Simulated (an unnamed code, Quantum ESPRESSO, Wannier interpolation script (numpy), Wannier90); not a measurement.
# InBi: spin Hall conductivity from Wannier functions, part 2 of 3

Wanted: a Wannier model of InBi with spin–orbit coupling and its spin Hall conductivity.

Quantum ESPRESSO and Wannier90; PBE, plane waves, spinors with spin–orbit coupling; Wannier interpolation.

So far. Step 2 (Self-consistent run): The run, held to time reversal, converged; its Fermi energy lies at 10.60 eV on this program's zero. Step 6 (A variant): The subspace is picked from the outer window, which must hold at least as many states as functions at every k-point. Its top has to go up.

The database entry behind the starting cell differs from later determinations by our own check (an axis about 1.4 % long against later determinations), so it need not match the best structure at ambient conditions.

## 7. Wannier90

Level of this step: PBE plane-wave DFT on spinors with spin-orbit coupling, PseudoDojo norm-conserving fully relativistic potentials; Wannier functions (Wannier90).

The subspace is chosen for smoothness across the zone with the frozen states kept; with no localisation steps the functions are the projections of the trial orbitals on that subspace.

File w.win:

```
num_wann = 32
num_bands = 50
exclude_bands = 1-40
dis_win_max = 22.19
dis_froz_max = 12.6
dis_num_iter = 100
dis_conv_tol = 1e-7
dis_mix_ratio = 0.8
num_iter = 0
conv_tol = 1e-6
conv_window = 4
num_print_cycles = 50
guiding_centres = true
spinors = true
spn_formatted = true
write_u_matrices = true
begin projections
f=0.000000,0.000000,0.000000:s;p
f=0.500000,0.500000,0.000000:s;p
f=0.000000,0.500000,0.391800:s;p
f=0.500000,0.000000,0.608200:s;p
end projections
begin unit_cell_cart
ang
 4.95890000 0.00000000 0.00000000
 0.00000000 4.95890000 0.00000000
 0.00000000 0.00000000 4.83960000
end unit_cell_cart
begin atoms_frac
In 0.00000000 0.00000000 0.00000000
In 0.50000000 0.50000000 0.00000000
Bi 0.00000000 0.50000000 0.39180000
Bi 0.50000000 0.00000000 0.60820000
end atoms_frac
mp_grid = 3 3 3
begin kpoints
 0.0000000000 0.0000000000 0.0000000000
 0.0000000000 0.0000000000 0.3333333333
 0.0000000000 0.0000000000 0.6666666667
 ... (the rest of the uniform mesh)
end kpoints
```

Command:

```bash
OMP_NUM_THREADS=1 mpirun -n 4 wannier90.x w > wannier90.out
```

The program printed:

```text
[excerpt: banners, tables of k-points and intermediate centres left out]
                                    SYSTEM
                                    ------
                              Lattice Vectors (Ang)
                    a_1     4.958900   0.000000   0.000000
                    a_2     0.000000   4.958900   0.000000
                    a_3     0.000000   0.000000   4.839600
                   Unit Cell Volume:     119.00910  (Ang^3)
                        Reciprocal-Space Vectors (Ang^-1)
                    b_1     1.267052   0.000000   0.000000
                    b_2     0.000000   1.267052   0.000000
                    b_3     0.000000   0.000000   1.298286
 *----------------------------------------------------------------------------*
 |   Site       Fractional Coordinate          Cartesian Coordinate (Ang)     |
 +----------------------------------------------------------------------------+
 | in   1   0.00000   0.00000   0.00000   |    0.00000   0.00000   0.00000    |
 | in   2   0.50000   0.50000   0.00000   |    2.47945   2.47945   0.00000    |
 | bi   1   0.00000   0.50000   0.39180   |    0.00000   2.47945   1.89616    |
 | bi   2   0.50000   0.00000   0.60820   |    2.47945   0.00000   2.94344    |
 *----------------------------------------------------------------------------*
                                ------------
                                K-POINT GRID
                                ------------
             Grid size =  3 x  3 x  3      Total points =   27
 *---------------------------------- MAIN ------------------------------------*
 |  Number of Wannier Functions               :                32             |
[... cut ...]
 Final State
  WF centre and spread    1  (  0.000000, -0.000000,  0.000000 )     2.10918678
  WF centre and spread    2  ( -0.000000,  0.000000,  0.000000 )     2.10918678
  WF centre and spread    3  ( -0.000000,  0.000000,  0.000000 )     3.21009036
  WF centre and spread    4  ( -0.000000,  0.000000, -0.000000 )     3.21009036
  WF centre and spread    5  (  0.000000, -0.000000,  0.129316 )     3.12833552
  WF centre and spread    6  (  0.000000,  0.000000,  0.129316 )     3.12833552
  WF centre and spread    7  (  0.000000,  0.000000, -0.129316 )     3.12833552
  WF centre and spread    8  (  0.000000, -0.000000, -0.129316 )     3.12833551
  WF centre and spread    9  (  2.479450,  2.479450,  0.000000 )     2.10918716
  WF centre and spread   10  (  2.479450,  2.479450, -0.000000 )     2.10918716
  WF centre and spread   11  (  2.479450,  2.479450,  0.000000 )     3.21009036
  WF centre and spread   12  (  2.479450,  2.479450,  0.000000 )     3.21009036
  WF centre and spread   13  (  2.479450,  2.479450, -0.129316 )     3.12833586
  WF centre and spread   14  (  2.479450,  2.479450, -0.129316 )     3.12833587
  WF centre and spread   15  (  2.479450,  2.479450,  0.129316 )     3.12833586
  WF centre and spread   16  (  2.479450,  2.479450,  0.129316 )     3.12833586
  WF centre and spread   17  ( -0.000000,  2.479450,  1.862542 )     1.58074778
  WF centre and spread   18  (  0.000000,  2.479450,  1.862542 )     1.58074778
  WF centre and spread   19  ( -0.000000,  2.479450,  1.987795 )     2.64870329
  WF centre and spread   20  ( -0.000000,  2.479450,  1.987795 )     2.64870329
  WF centre and spread   21  (  0.000000,  2.479450,  1.969666 )     2.58346216
  WF centre and spread   22  ( -0.000000,  2.479450,  1.969666 )     2.58346216
  WF centre and spread   23  ( -0.000000,  2.479450,  1.969666 )     2.58346220
  WF centre and spread   24  ( -0.000000,  2.479450,  1.969666 )     2.58346220
  WF centre and spread   25  (  2.479450, -0.000000,  2.977058 )     1.58074778
  WF centre and spread   26  (  2.479450, -0.000000,  2.977058 )     1.58074778
  WF centre and spread   27  (  2.479450,  0.000000,  2.851805 )     2.64870329
  WF centre and spread   28  (  2.479450, -0.000000,  2.851805 )     2.64870329
  WF centre and spread   29  (  2.479450, -0.000000,  2.869934 )     2.58346220
  WF centre and spread   30  (  2.479450, -0.000000,  2.869934 )     2.58346220
  WF centre and spread   31  (  2.479450, -0.000000,  2.869934 )     2.58346216
  WF centre and spread   32  (  2.479450,  0.000000,  2.869934 )     2.58346215
  Sum of centres and spreads ( 39.671200, 39.671200, 38.716800 )    83.88929655
         Spreads (Ang^2)       Omega I      =    56.171908194
        ================       Omega D      =     0.062016497
                               Omega OD     =    27.655371921
    Final Spread (Ang^2)       Omega Total  =    83.889296612
 Writing checkpoint file w.chk... done
 *---------------------------------------------------------------------------*
 |                               PLOTTING                                    |
 *---------------------------------------------------------------------------*
 *===========================================================================*
 *===========================================================================*
 All done: wannier90 exiting
```

This step gave:

```yaml
gauge_invariant_spread: 56.17 Å²
diagonal_spread: 0.06202 Å²
off_diagonal_spread: 27.66 Å²
total_spread: 83.89 Å²
```

## 8. Check of the interpolation

Before any sum the model is held against the path.

File w.win:

```
(the same file with)
geninterp = true
```

Command:

```bash
OMP_NUM_THREADS=1 postw90.x w > geninterp.out
```

The program printed:

```text
[excerpt: banners, tables of k-points and intermediate centres left out]
                                    SYSTEM
                                    ------
                              Lattice Vectors (Ang)
                    a_1     4.958900   0.000000   0.000000
                    a_2     0.000000   4.958900   0.000000
                    a_3     0.000000   0.000000   4.839600
                   Unit Cell Volume:     119.00910  (Ang^3)
                        Reciprocal-Space Vectors (Ang^-1)
                    b_1     1.267052   0.000000   0.000000
                    b_2     0.000000   1.267052   0.000000
                    b_3     0.000000   0.000000   1.298286
 *----------------------------------------------------------------------------*
 |   Site       Fractional Coordinate          Cartesian Coordinate (Ang)     |
 +----------------------------------------------------------------------------+
 | in   1   0.00000   0.00000   0.00000   |    0.00000   0.00000   0.00000    |
 | in   2   0.50000   0.50000   0.00000   |    2.47945   2.47945   0.00000    |
 | bi   1   0.00000   0.50000   0.39180   |    0.00000   2.47945   1.89616    |
 | bi   2   0.50000   0.00000   0.60820   |    2.47945   0.00000   2.94344    |
 *----------------------------------------------------------------------------*
 *-------------------------------- POSTW90 -----------------------------------*
 |  Number of Wannier Functions               :                32             |
 |  Number of electrons per state             :                 1             |
 |  Scissor shift applied to conduction bands :             0.000             |
 |  Number of valence bands                   :       not defined             |
 |  Fermi energy (eV)                         :             0.000             |
[... cut ...]
 *----------------------------------------------------------------------------*
 *----------------------------------------------------------------------------*
 *------------------------Generic Band Interpolation--------------------------*
 |  Compute Properties at given k-points      :                 T             |
 |  Calculate band gradients                  :                 F             |
 |  Write data into a single file             :                 T             |
 *----------------------------------------------------------------------------*
 *---------------------------------- K-MESH ----------------------------------*
 +----------------------------------------------------------------------------+
 |                    Distance to Nearest-Neighbour Shells                    |
 |                    ------------------------------------                    |
 |          Shell             Distance (Ang^-1)          Multiplicity         |
 |          -----             -----------------          ------------         |
 +----------------------------------------------------------------------------+
 | The b-vectors are chosen automatically                                     |
 | The following shells are used:                       1,  2                 |
 +----------------------------------------------------------------------------+
 |                        Shell   # Nearest-Neighbours                        |
 |                        -----   --------------------                        |
 |                          1               4                                 |
 |                          2               2                                 |
 +----------------------------------------------------------------------------+
 | Completeness relation is fully satisfied [Eq. (B1), PRB 56, 12847 (1997)]  |
 +----------------------------------------------------------------------------+
 |                  b_k Vectors (Ang^-1) and Weights (Ang^2)                  |
 |                  ----------------------------------------                  |
 |            No.         b_k(x)      b_k(y)      b_k(z)        w_b           |
 |            ---        --------------------------------     --------        |
 +----------------------------------------------------------------------------+
 |                           b_k Directions (Ang^-1)                          |
 |                           -----------------------                          |
 |            No.           x           y           z                         |
 |            ---        --------------------------------                     |
 +----------------------------------------------------------------------------+
 Reading restart information from file w.chk :
 written on   at 20:02:59 ... done
 *---------------------------------------------------------------------------*
 |                      Generic Band Interpolation routines                  |
 *---------------------------------------------------------------------------*
 |                                All done.                                  |
 *---------------------------------------------------------------------------*
 *===========================================================================*
 *===========================================================================*
 All done: postw90 exiting
```

Wannier model against the run's bands. The electronic bands at the labelled points (eV, zero at the Fermi level; # counts the bands kept):

```
  point     #9    #10    #11    #12    #13    #14   #15   #16
      Γ  -2.39  -2.39   0.29   0.29   0.61   0.61  1.65  1.65
halfway  -1.19  -1.19  -0.16  -0.16   0.05   0.05  1.64  1.64
      X  -1.42  -1.42  -1.42  -1.42   1.18   1.18  1.18  1.18
halfway  -1.22  -1.22  -0.81  -0.81   1.47   1.47  1.67  1.67
      M  -0.11  -0.11  -0.11  -0.11   0.79   0.79  0.79  0.79
halfway  -1.06  -1.06  -0.06  -0.06   0.62   0.62  1.27  1.27
      Γ  -2.39  -2.39   0.29   0.29   0.61   0.61  1.65  1.65
halfway  -1.23  -1.23   0.02   0.02   0.38   0.38  0.64  0.64
      Z  -1.41  -1.41  -1.26  -1.26  -0.81  -0.81  0.64  0.64
halfway  -1.25  -1.25  -1.04  -1.04   0.31   0.31  1.46  1.46
      R  -0.78  -0.78  -0.78  -0.78   0.00   0.00  0.00  0.00
```

The same for DFT:

```
point     #9    #10    #11    #12    #13    #14   #15   #16
    Γ  -2.39  -2.39   0.29   0.29   0.61   0.61  1.65  1.65
    X  -1.37  -1.37  -1.37  -1.37   1.29   1.29  1.29  1.29
    M  -0.14  -0.14  -0.14  -0.14   0.69   0.69  0.69  0.69
    Γ  -2.39  -2.39   0.29   0.29   0.61   0.61  1.65  1.65
    Z  -1.39  -1.39  -1.20  -1.20  -0.79  -0.79  0.94  0.94
    R  -0.77  -0.77  -0.77  -0.77   0.04   0.04  0.04  0.04
```

This step gave:

```
miss along the path near the Fermi energy, r.m.s.  : 0.0594 eV
miss along the path near the Fermi energy, largest : 0.2943 eV
```

## 9. Interpolation on dense meshes

The spin Berry curvature peaks sharply where spin–orbit coupling splits states near the Fermi energy, so the sum is repeated on finer meshes, and a temperature smooths the occupation step.

A script takes Wannier90's subspace and gauge as they are, with no iterations of its own, and reads the exact spin matrices. Pairs of states closer than 0.02 eV are damped in the spin and orbital sums (the key broadening serves the optics alone). Meshes are rounded to multiples of the Wannier mesh, and the results are averaged over the point group, which imposes its zeros and equalities. 

File berry.in:

```
seed = w
model = wannier90
reduce_mesh = true
fermi_energy = 10.59851
temperature = 300
threads = 4
electrons = 16
meshes = 21 21 21  42 42 42  63 63 63
outer_window = -1.74 22.19
frozen_window = -1.74 12.6
broadening = 0.1
```

Command:

```bash
python berry.py berry.in
```

The program printed:

```text
Wannier interpolation of Berry-phase quantities

 bands 50, functions 32, k-points 27 (3 3 3), neighbours 6
 states in the outer window: 46 to 48; frozen: 18 to 22
 subspace: Omega_I = 56.1719 A^2 [...]; least singular value of the projections 5.25e-01; [...]; share on the trial orbitals 0.9646
 total spread 83.8893 A^2
   n      centre (A)                     spread (A^2)
   1    0.0000    0.0000    0.0000     2.1092
   2    0.0000    0.0000    0.0000     2.1092
   3    0.0000    0.0000    0.0000     3.2101
   4    0.0000    0.0000    0.0000     3.2101
   5    0.0000    0.0000    0.1293     3.1283
   6    0.0000    0.0000    0.1293     3.1283
[...]
sums are averaged over 32 operations of the point group (16 with time reversal)
 Fermi level of the model for 16 electrons at 300 K: 10.5502 eV (-48 meV from the typed one)
 model ready after 6 s

 anomalous Hall conductivity at the Fermi level (S/cm)
   mesh            T = 0: yz          zx          xy    |  T: yz          zx          xy       seconds   points summed
   21   21   21          0.0         0.0         0.0  |         0.0         0.0         0.0       9.1      9261
   42   42   42          0.0         0.0         0.0  |         0.0         0.0         0.0       8.6      7776
   63   63   63          0.0         0.0         0.0  |         0.0         0.0         0.0      21.5     19602
 mesh 21 21 21: spin Hall z:xy x:yz y:zx    1067.8     301.8     470.4; orbital    1397.0     385.2     561.0; Nernst   0.000   0.000   0.000
 mesh 42 42 42: spin Hall z:xy x:yz y:zx    1068.6     302.3     469.3; orbital    1395.2     388.3     560.4; Nernst   0.000   0.000   0.000
 mesh 63 63 63: spin Hall z:xy x:yz y:zx    1061.1     302.4     466.6; orbital    1398.0     388.4     555.9; Nernst   0.000   0.000   0.000
 largest part removed by the averaging on the shifted mesh 21 21 21 (noise of model and mesh): ahc 0, shc 77, ohc 46

 at the Fermi level, T = 300 K: states below 16.000, density of states 0.619 /eV a cell
[...]
plasma energies xx yy zz (eV):    2.376    2.376    1.956
[...]
spin Hall conductivity ((hbar/e) S/cm); rows current, columns field
   x         0.0        0.0        0.0
             0.0        0.0      302.4
             0.0     -466.6        0.0
   y         0.0        0.0     -302.4
             0.0        0.0        0.0
           466.6        0.0        0.0
   z         0.0     1061.1        0.0
         -1061.1        0.0        0.0
             0.0        0.0        0.0
 orbital (atom-centred) Hall conductivity ((hbar/e) S/cm); rows current, columns field
   x         0.0        0.0        0.0
             0.0        0.0      388.4
             0.0     -555.9        0.0
   y         0.0        0.0     -388.4
             0.0        0.0        0.0
           555.9        0.0        0.0
   z         0.0     1398.0        0.0
         -1398.0        0.0        0.0
             0.0        0.0        0.0
[...]
done after 45 s
```

The job ended after 46 s (4 threads; peak memory 0.2 GiB).

The model misses the run's bands near the Fermi energy by more than 50 meV r.m.s. or 400 meV, so its sums are not taken as properties.

Numbers from this step:

| Property | Result |
| --- | --- |
| least singular value of the projections | 0.5252 |
| miss along the path near the Fermi energy, r.m.s. | 0.0594 eV |
| miss along the path near the Fermi energy, largest | 0.2943 eV |

(Continued in part 3 of 3.)

[Logs and program files are shortened in this print: banners, set-up blocks, solver, clock and traceback lines can be left out without a mark of their own.]

[Logs are printed without paths, hosts, clocks, repeated set-up lines and the standing remarks that a program may print on its own settings, such as how far it seeks lower states.]

[Hosts, paths, dates, database ids (printed as entryN), source tags and the programs' standing remarks are cut or masked in the printed files.]

[Where a cell is said to come from a database of computed structures, the database is the Materials Project.]

[Lattice constants of own cells that a recipe calls measured were typed without a cited source.]

[This study's Quantum ESPRESSO runs used version 7.5.]
